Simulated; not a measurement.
Records of electronic-structure calculations.

### Polarisability and absorbance of two-dimensional NaLiH2Pd (model structure)

The cell holds 5 atoms: 1 Pd, 1 Na, 1 Li and 2 H. Its edges and angles: a = 3.286 Å, b = 4.647 Å, c = 30.989 Å, α = 90.0°, β = 90.0°, γ = 45.0°. The Li of the upper face replaced by Na in a single layer of Li2H2Pd; then relaxed. Vacuum lies along c.

```
Pd Na Li H
1.0
     3.28609    0.00000    0.00000
     3.28609    3.28609    0.00000
     0.00000    0.00000   30.98931
Pd Na Li H
1 1 1 2
Direct
  0.00000 0.00000 0.30891
  0.00000 0.50000 0.36572
  0.00000 0.50000 0.26585
  0.00000 0.00000 0.25528
  0.00000 0.00000 0.36481
```

* method: DFT, PBE, plane-wave PAW, default files, scalar-relativistic, independent-particle optical response without local fields (and 2 further levels or steps)
* program: unnamed code
* settings of one run: response mesh 22×22×1, line width 0.1 eV, carrier damping 0.1 eV, cutoff 420 eV, Fermi-Dirac occupations, smearing width 0.05 eV, geometry relaxed
* cost: 3 runs, 46 s in all on 4 threads of AMD EPYC 9R45, shared host (the runs of this entry)
* notes: Values taken over the cell’s volume include its vacuum. The program’s warnings: optics band completion and optics on partly filled bands. The Fermi-Dirac width of 0.05 eV acts as an electron temperature of 580 K in the carriers’ term. The carriers’ damping of 0.1 eV is typed, not computed; it shapes the response at the lowest energies.
* gap on the path: 0 eV
* strongest absorbance peak: 1.28 eV
* peak absorbance: 9.90 %

At this level (PBE, independent particles) the NaLiH2Pd sheet is metallic or nearly so and absorbs 1.5 % of green light at normal incidence. In the base run the highest peak of the absorbance, the carriers’ rise at the lowest energies apart, is 9.9 % of normally incident light, at 1.28 eV (E ∥ x, up to 12 eV).

[Logs are printed without paths, hosts, clocks, repeated set-up lines and the standing remarks that a program may print on its own settings, such as how far it seeks lower states.]

[Hosts, paths, dates, database ids (printed as entryN), source tags and the programs' standing remarks are cut or masked in the printed files.]
